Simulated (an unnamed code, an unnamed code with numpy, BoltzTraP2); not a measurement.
# Strain and the band edges of LuCuS2, part 2 of 2

What does a small strain do to the gap and valleys of LuCuS2? The cell was relaxed beforehand at this level; its volume lies 2.8 % under that of the starting entry.

unnamed code; DFT PBEsol, scalar-relativistic, plane waves, PAW.

So far. Step 5 (Strained cell: uniform, -0.5 %): The pressure is 1.43 GPa.

## (8) Strained cell: along z, +0.5 % (continued)

From the run's Fermi level; bands 1 to 28 are filled. Levels at the listed points:

| k1 | k2 | k3 | band 26 (eV) | band 27 (eV) | band 28 (eV) | band 29 (eV) | band 30 (eV) | band 31 (eV) |
| --- | --- | --- | --- | --- | --- | --- | --- | --- |
| 0.5 | 0.5 | 0.5 | -2.721 | -1.543 | -1.431 | 0.5905 | 2.772 | 3.447 |
| 0 | 0.5 | 0.5 | -2.721 | -1.543 | -1.431 | 0.5905 | 2.772 | 3.447 |
| 0.5 | 0 | 0.5 | -2.721 | -1.543 | -1.431 | 0.5905 | 2.772 | 3.447 |
| 0 | 0 | 0 | -0.7868 | -0.5905 | -0.5905 | 1.213 | 2.021 | 2.021 |
| 0 | 0 | 0 | -0.7868 | -0.5905 | -0.5905 | 1.213 | 2.021 | 2.021 |

## (9) Strained cell: along z, -0.5 %

The same strain reversed: the difference of the two runs gives the linear term.

The cell differs from the one that the last finished run ended in (c 6.019 → 5.959 Å).

The input, input.yaml:

```yaml
crystal:
  lattice:
    - [3.7991017424, 0.0, 0.0]
    - [-1.8995508712, 3.2901186205, 0.0]
    - [0.0, 0.0, 5.9592840678]
  atoms:
    - { symbol: Lu, position: [0.3333333333, 0.6666666667, 0.0052906783] }
    - { symbol: Cu, position: [0.6666666667, 0.3333333333, 0.3924733493] }
    - { symbol: S, position: [0.6666666667, 0.3333333333, 0.7708199737] }
    - { symbol: S, position: [0.0, 0.0, 0.2744169988] }
kpoints:
  mp_grid: { grid: [6, 6, 4] }
hamiltonian:
  xc: pbesol
scf:
  occupations: { method: gaussian, width: 0.01 }
  n_extra_bands: 8
output:
  forces: true
  stress: true
  eigenvalues: true
  eigenstates:
    kpoints:
      - [0.5, 0.5, 0.5]
      - [0.0, 0.5, 0.5]
      - [0.5, 0.0, 0.5]
      - [0.0, 0.0, 0.0]
      - [0.0, 0.0, 0.0]
  write_potential: true
  volumetric_format: npy
relax:
  adjacent_minimum: "off"
  f_tol: 0.002
  max_steps: 30
```

Command:

```
> dft run input.yaml --threads 2 --pin off --max-ram 5120MiB --backend cpu --events-out ev --progress --plain --runs-dir out
```

Numbers of over 12 decimals in the logs are rounded to 6 here.

What it wrote:

```text
[...]
Crystal: 4 atoms, lattice volume = 74.488 Å³
Basis set: ecut = 420 eV, 1459 PW (Γ), exchange–correlation on 54×54×80 points (8 copies of the dense FFT grid, shifted against one another)
Bands: 36, of which v1, the nominal top of the filled ones, is band 28 counted from 1 (27 counted from 0)
Symmetry: 6 space group operations
[...]
--- Relaxed structure (4 steps of the walk, 4 accepted, 0 SCFs on fresh bases) ---
  F+E_penalty+E_count = -22975.58972812 eV   max|allowed force component| = 1.993e-3 eV/Å
  atoms:
    - { symbol: Lu, position: [0.333333, 0.666667, 0.005493] }
    - { symbol: Cu, position: [0.666667, 0.333333, 0.391796] }
    - { symbol: S, position: [0.666667, 0.333333, 0.770831] }
    - { symbol: S, position: [-3.22738484899409e-17, -1.850371707600888e-17, 0.274881] }
[key lines of the parts left out:]
SCF converged after 6 iterations
Free energy (F): -22975.589728 eV
Fermi energy:    11.868949 eV
P = ⅓ Tr σ = 0.4855 GPa (4.855 kbar)
```

Wall time 4.7 s (2 threads of AMD EPYC 9R45, shared host); peak memory 0.46 GiB; 8.9 s of CPU time.

From the run's Fermi level; bands 1 to 28 are filled. Levels at the listed points:

| k1 | k2 | k3 | band 26 (eV) | band 27 (eV) | band 28 (eV) | band 29 (eV) | band 30 (eV) | band 31 (eV) |
| --- | --- | --- | --- | --- | --- | --- | --- | --- |
| 0.5 | 0.5 | 0.5 | -2.778 | -1.575 | -1.403 | 0.5959 | 2.792 | 3.511 |
| 0 | 0.5 | 0.5 | -2.778 | -1.575 | -1.403 | 0.5959 | 2.792 | 3.511 |
| 0.5 | 0 | 0.5 | -2.778 | -1.575 | -1.403 | 0.5959 | 2.792 | 3.511 |
| 0 | 0 | 0 | -0.7743 | -0.5959 | -0.5959 | 1.195 | 2.002 | 2.002 |
| 0 | 0 | 0 | -0.7743 | -0.5959 | -0.5959 | 1.195 | 2.002 | 2.002 |

## (10) Deformation potentials

Levels of different cells share no zero. Differences between bands need none; single edges are taken against the potential at the nuclei and a deep semicore band.

This step: DFT PBEsol, scalar-relativistic, plane waves, PAW (unnamed code with numpy post-processing).

This step gave:

| Item | Value |
| --- | --- |
| modulus for uniform scaling (Voigt) | 89.7 GPa |
| conduction volume potential | -3.343 eV, from the deepest semicore band |
| valence volume potential | -5.946 eV, from the deepest semicore band |
| longitudinal constants | 157.4, 157.4, 161.6 GPa, along x, y and z of the run's Cartesian frame, ions relaxed |
| effective acoustic potentials | 5.17, 6.04 eV, electrons and holes, as the scattering model takes them: the volume part, with a shear part where a uniaxial potential or b and d were obtained; below cubic symmetry the r.m.s. over the strain directions that were run, each counted once |
| bulk modulus | 89.7 GPa |
| volume deformation potential of the gap | 2.603 eV, dE_gap/dlnV |
| pressure coefficient of the gap | -29.3 meV/GPa |

Central differences at +-0.005; hydro per unit volume strain; mean over a degenerate set; potential at the nuclei: smooth potential under a Gaussian of 0.2 Å, mean over atoms; neither reference gives absolute potentials. Deformation, by row:

| strain | band | point | kx (Å⁻¹) | ky (Å⁻¹) | kz (Å⁻¹) | dE/d(strain), from the electrostatic potential at the nuclei (eV) | the same from the deepest semicore band (eV) | lowest branch less the mean (eV) | highest branch less the mean (eV) |
| --- | --- | --- | --- | --- | --- | --- | --- | --- | --- |
| hydro | conduction | L | -0.827 | 0.477 | -0.525 | 0.072 | -3.343 | - | - |
| hydro | conduction | Γ | 0 | 0 | 0 | -5.371 | -8.786 | - | - |
| hydro | valence | Γ | 0 | 0 | 0 | -2.531 | -5.946 | 0 | 0 |
| xx | conduction | L | -0.827 | 0.477 | -0.525 | 1.413 | -1.529 | - | - |
| xx | conduction | L | 0 | -0.955 | -0.525 | 1.758 | -1.183 | - | - |
| xx | conduction | Γ | 0 | 0 | 0 | -7.828 | -10.77 | - | - |
| xx | valence | Γ | 0 | 0 | 0 | -2.914 | -5.855 | -1.238 | 1.238 |
| zz | conduction | L | -0.827 | 0.477 | -0.525 | -2.839 | -7.176 | - | - |
| zz | conduction | Γ | 0 | 0 | 0 | -0.494 | -4.831 | - | - |
| zz | valence | Γ | 0 | 0 | 0 | -1.758 | -6.095 | 0 | 0 |

One per cent more volume, by uniform scaling, moves the gap of 1.19 eV by +26 meV.

## (11) Summary of results

```json
{"modulus for uniform scaling (Voigt)": "89.7 GPa", "conduction volume potential": "-3.343 eV, from the deepest semicore band", "valence volume potential": "-5.946 eV, from the deepest semicore band", "longitudinal constants": "157.4, 157.4, 161.6 GPa, along x, y and z of the run's Cartesian frame, ions relaxed", "effective acoustic potentials": "5.17, 6.04 eV, electrons and holes, as the scattering model takes them: the volume part, with a shear part where a uniaxial potential or b and d were obtained; below cubic symmetry the r.m.s. over the strain directions that were run, each counted once", "bulk modulus": "89.7 GPa", "volume deformation potential of the gap": "2.603 eV, dE_gap/dlnV", "pressure coefficient of the gap": "-29.3 meV/GPa"}
```

The gap changes by 2.60 eV per unit of uniform volume strain, and by -29 meV per GPa of hydrostatic pressure. Uniform shrinking of the cell narrows the gap. Differences between bands need no reference. Shifts of a single edge depend on the reference, and neither one used here is absolute. Spin–orbit coupling is left out, which can shift and split bands of the heavier elements.

[Launcher and loader lines and one remark on files are left out of these logs.]

[Logs are printed without paths, hosts, clocks, repeated set-up lines and the standing remarks that a program may print on its own settings, such as how far it seeks lower states.]

[Hosts, paths, dates, database ids (printed as entryN), source tags and the programs' standing remarks are cut or masked in the printed files.]
